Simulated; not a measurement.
**GaAs (F-43m): a many-body input that goes wrong, and its mend**

A first try at the G0W0 gap of GaAs (F-43m), what the program said, and an input that works.

Method: G0W0 on PBE, plane waves, PAW.

## 1. Set-up

The structure is cubic, space group F-43m (No. 216). The conventional cell has a = 5.654 Å, b = 5.654 Å, c = 5.654 Å, α = 90.00°, β = 90.00°, γ = 90.00°. Ga has 4 As at 2.45 Å nearest. Nearest to As lie 4 Ga at 2.45 Å. Farther neighbours are not listed.

The cell and positions come from the Crystallography Open Database and are kept as given unless a step says otherwise. The default PAW set here is soft_2. Its files were made with PBE.

## 2. First try

Contents of input.yaml:

```yaml
crystal:
  lattice:
    - [0.0, 2.82685, 2.82685]
    - [2.82685, 0.0, 2.82685]
    - [2.82685, 2.82685, 0.0]
  atoms:
    - { symbol: Ga, position: [0.0, 0.0, 0.0] }
    - { symbol: As, position: [0.25, 0.25, 0.25] }
kpoints:
  mp_grid: { grid: [4, 4, 4] }
hamiltonian:
  xc: pbe
scf:
  occupations: { method: fixed }
  max_iter: 3
gw:
  n_empty_bands: 47
  ecut_chi: 60
  qp_bands: [v2, c2]
  qp_kpoints: band_edges
  screening: { model: contour_deformation }
```

Run with:

```console
$ dft run input.yaml --threads 3 --pin off --max-ram 92160MiB --backend cuda --events-out ev --progress --plain --runs-dir out --devices 1 --max-vram 13GiB  # rebuilt from the run's record
```

Numbers of over 12 decimals in the logs are rounded to 6 here.

Output:

```text
GPUs: using 1 of 1 available (devices: 1).
Engine: dft, x86_64-unknown-linux-gnu
Pseudopotentials: kind: paw
Pseudopotential: Ga, paw, valence charge 13, recommended cutoff 420 eV (normal), Ga.paw
Pseudopotential: As, paw, valence charge 15, recommended cutoff 420 eV (normal), As.paw
Functional definition: PBE
  parameter kappa = 0.804
  parameter beta = 0.066725
  exchange = pbe_x(kappa = kappa, mu = beta*pi^2/3)
  correlation = pbe_c(beta = beta)
device memory: the entry about to start is reckoned to put 0.8 GiB on a device that reports 31.8 GiB free (of which the cap on the GPU budget leaves the run 13.0 GiB)
GPU FFT provider: cuFFT
GPU libraries: cuBLAS 13.8.2, cuFFT 12.4.0, cuSOLVER 12.3.4
Crystal: 2 atoms, lattice volume = 45.179 Å³
Basis set: ecut = 420 eV, 893 PW (Γ)
Bands: 18, of which v1, the nominal top of the filled ones, is band 14 counted from 1 (13 counted from 0)
Symmetry: 24 space group operations
Space group: F-43m (ITA 216), of the structure as read, at distance tolerance 3.6e-5 Å
k-points: 8 of 64 (time reversal used)
Non-local potential: Ga, projectors of the file, l = 0: 2, l = 1: 2, l = 2: 3, l = 3: 1
Non-local potential: As, projectors of the file, l = 0: 2, l = 1: 2, l = 2: 3, l = 3: 1
PAW form: soft (Blöchl's): semilocal exchange-correlation on the pseudo side does not see the compensation charge
PAW one-centre angular grid: Ga, 590 points (default); XC on 64 Gauss nodes
PAW one-centre angular grid: As, 590 points (default); XC on 64 Gauss nodes
Initial density: superposition of atomic densities (neutral atoms: chi_scale 0, normalization atom), corrected by the library's trained network
Initial wavefunctions: pseudopotential atomic-orbital guess
GPU buffer pool allocated for 19683 grid points (all kernels)
GPU transforms: local potential and band sums: pruned to the plane-wave sphere, on 25×27×27
Functional: x = pbe(κ = 0.804, μ = 0.219515), c = pbe(β = 0.066725)
SCF iter   1: F=—  HF=-8639.660585 eV  |F-HF|=—  |Δ(HF+E_count)|=         —  Δρ=1.41e-3  dr2=4.79e-4  ethr=1.77e-3  ⟨swp⟩=5.2  Hψ=1404  notcnv=0
preconditioner: auto → none  [insulator: Δε(μ)=0.507 eV  Ē_g=15.408 eV  n_scr=14 (ndim 8)  ℏωp=23.4 eV  f_vac=0.086  ε∞_Penn≈3.3]
SCF iter   2: F=—  HF=-8639.660630 eV  |F-HF|=—  |Δ(HF+E_count)|=   4.49e-5  Δρ=6.43e-4  dr2=6.93e-5  ethr=1.71e-6  ⟨swp⟩=2.5  Hψ=708  notcnv=0
SCF iter   3: F=—  HF=-8639.660674 eV  |F-HF|=—  |Δ(HF+E_count)|=   4.44e-5  Δρ=1.22e-4  dr2=7.22e-6  ethr=2.48e-7  ⟨swp⟩=3.0  Hψ=573  notcnv=0
Error: did not converge after 3 iterations: dr2 = 7.22e-6 (threshold 1.00e-7), under the density mixer `msr1`, which `scf.mixing.algorithm: auto` chose by the deck's other keys (type `scf.mixing.algorithm: msr1` to keep it); at k-index 0, counted from 0 in this SCF's own list of k-points, the highest band that the last eigensolve's fill by count filled, 8.229723 eV, and the lowest that it left empty, 8.734653 eV, lay [...]
```

It took 3.5 s on 1 × NVIDIA H100 80GB HBM3 (shared by 6 runs) with 3 threads of AMD EPYC 7R13 (Zen 3), shared host; peak memory 0.88 GiB.

Reading the cycles: dr2 is the Hartree energy of the density residual (eV), the measure of convergence; HF is the Harris–Foulkes estimate of the energy, which meets the free energy F at convergence.

**Diagnosis.**

No converged result was reached; the numbers in the log don't describe the system.

The program's message: “Error: did not converge after 3 iterations: dr2 = 7.22e-6 (threshold 1.00e-7), under the density mixer `msr1`, which `scf.mixing.algorithm: auto` chose by the deck's other keys (type `scf.mixing.algor …”

The fault: too few SCF iterations. The ground state must converge before anything is built on it.

## 3. A better input

Now the one-shot GW correction: screening in the RPA, then the self-energy of the levels asked for.

input.yaml, the sections that differ from step 2:

```yaml
kpoints:
  mp_grid: { grid: [6, 6, 6] }
scf:
  occupations: { method: fixed }
gw:
  n_empty_bands: 188
  ecut_chi: 150
  qp_bands: [v2, c2]
  qp_kpoints: band_edges
  screening: { model: contour_deformation }
# crystal, hamiltonian: as in step 2
```

Output:

```text
GPUs: using 1 of 1 available (devices: 1).
[...]
GPU FFT provider: cuFFT
GPU libraries: cuBLAS 13.8.2, cuFFT 12.4.0, cuSOLVER 12.3.4
Crystal: 2 atoms, lattice volume = 45.179 Å³
Basis set: ecut = 420 eV, 893 PW (Γ)
Bands: 18, of which v1, the nominal top of the filled ones, is band 14 counted from 1 (13 counted from 0)
[... 1 set-up line as in the run before ...]
[...]
k-points: 16 of 216 (time reversal used)
[...]
GPU buffer pool allocated for 19683 grid points (all kernels)
[...]
SCF iter   1: F=—  HF=-8639.814969 eV  |F-HF|=—  |Δ(HF+E_count)|=         —  Δρ=1.49e-3  dr2=1.52e-3  ethr=1.77e-3  ⟨swp⟩=4.6  Hψ=1233  notcnv=0  defer=22
[...]
SCF iter   6: F=-8639.814013 eV  HF=-8639.814013 eV  |F-HF|=2.05e-8  |Δ(HF+E_count)|=   2.33e-7  Δρ=5.18e-6  dr2=9.78e-9  ethr=3.57e-10  ⟨swp⟩=5.1  Hψ=1142  notcnv=0
SCF 1 converged in 6 iterations: F = -8639.814013 eV  dr2 = 9.78e-9
[...]
0    15      8.7049   -11.9698    -3.8082   -15.9847  0.7607     8.9138     8.9116  root
     0    16     11.9251    -7.8308    -4.3460   -12.1844  0.7453    11.9327    11.9327  root
     1    13      7.8111   -16.5264     1.1161   -14.8750  0.7469     7.2517     7.2758  root ?
     1    14      7.8111   -16.5264     1.1161   -14.8750  0.7469     7.2517     7.2758  root ?
     1    15      9.8235   -10.3908    -3.8741   -14.3606  0.7566     9.9196     9.9192  root
     1    16     12.4720    -7.9922    -4.5100   -12.5182  0.7390    12.4880    12.4880  root
     2    13      7.2651   -16.3203     1.3353   -14.4246  0.7426     6.6790     6.7048  root
     2    14      7.2651   -16.3203     1.3353   -14.4246  0.7426     6.6790     6.7048  root
[...]
12    13      5.5145   -15.6699     2.0450   -13.0179  0.7208     4.8730     4.9074  root
    12    14      5.5145   -15.6699     2.0450   -13.0179  0.7208     4.8730     4.9074  root
    12    15      9.6578    -6.8746    -3.7542   -10.4497  0.7675     9.4801     9.4788  root
    12    16      9.8514    -8.1811    -3.8001   -11.9064  0.7615     9.7768     9.7765  root
[key lines of the parts left out:]
SCF converged after 6 iterations
Free energy (F): -8639.814013 eV
Fermi energy:    8.191395 eV
```

Wall time 23 s (1 × NVIDIA H100 80GB HBM3 (shared by 6 runs) with 3 threads); peak memory 1.2 GiB; 35 s of CPU time.

Numbers from this step:

- bands summed: 202
- RPA ε∞ on this mesh (eigenvalues): 50.66, 50.66, 50.66
- plane waves in the screening matrix: 169
- q-points in the mesh: 216
- G0W0 gap on the mesh: 1.227 eV
- k of the valence top: 0, 0, 0
- k of the conduction bottom: 0, 0, 0
- starting gap on the mesh: 0.5135 eV
- Z at the valence top: 0.7491
- Z at the conduction bottom: 0.7607
- least direct G0W0 gap on the computed points: 1.227 eV

The gap on the mesh goes from 0.51 eV to 1.23 eV, a correction of +0.71 eV. Between the two edge states, bare exchange in place of the xc potential would open the gap by 5.56 eV, and correlation takes back 4.85 eV.

## 4. Summary of results

* first try: not converged after 3.5 s
* better run: G0W0 gap on the mesh 1.23 eV (6×6×6 mesh, 188 empty bands, screening to 150 eV)

**Reading.** The second run differs in: mesh, empty bands, screening cutoff (eV) and iteration cap. Bands and cutoff are finite, so the gap is not at the basis limit. The miss can reach some tenths of an eV and take either sign; the mesh is an error of its own. The 6×6×6 mesh is coarse for this cell (its supercell is 24 Å along the shortest edge). The RPA ε∞ on it, from the PBE start, is 50.66; such meshes misread the long-range screening, most where the gap is narrow. The RPA ε∞ on this mesh reaches over 25; with a narrow direct gap a coarse mesh can overstate it, and the correction is then too small. The many-body steps are scalar-relativistic: spin-orbit coupling is not in them.

[Paths, hosts, dates, memory and timing lines, banners, echoed tables and standing remarks are left out of the program output.]

[Logs are printed without paths, hosts, clocks, repeated set-up lines and the standing remarks that a program may print on its own settings, such as how far it seeks lower states.]

[Runs of the session that timed out or met a known fault of the program may be left out.]

[Cells called generated may have been cut or substituted from an entry of the Crystallography Open Database or the Materials Project.]

[Hosts, paths, dates, database ids (printed as entryN), source tags and the programs' standing remarks are cut or masked in the printed files.]
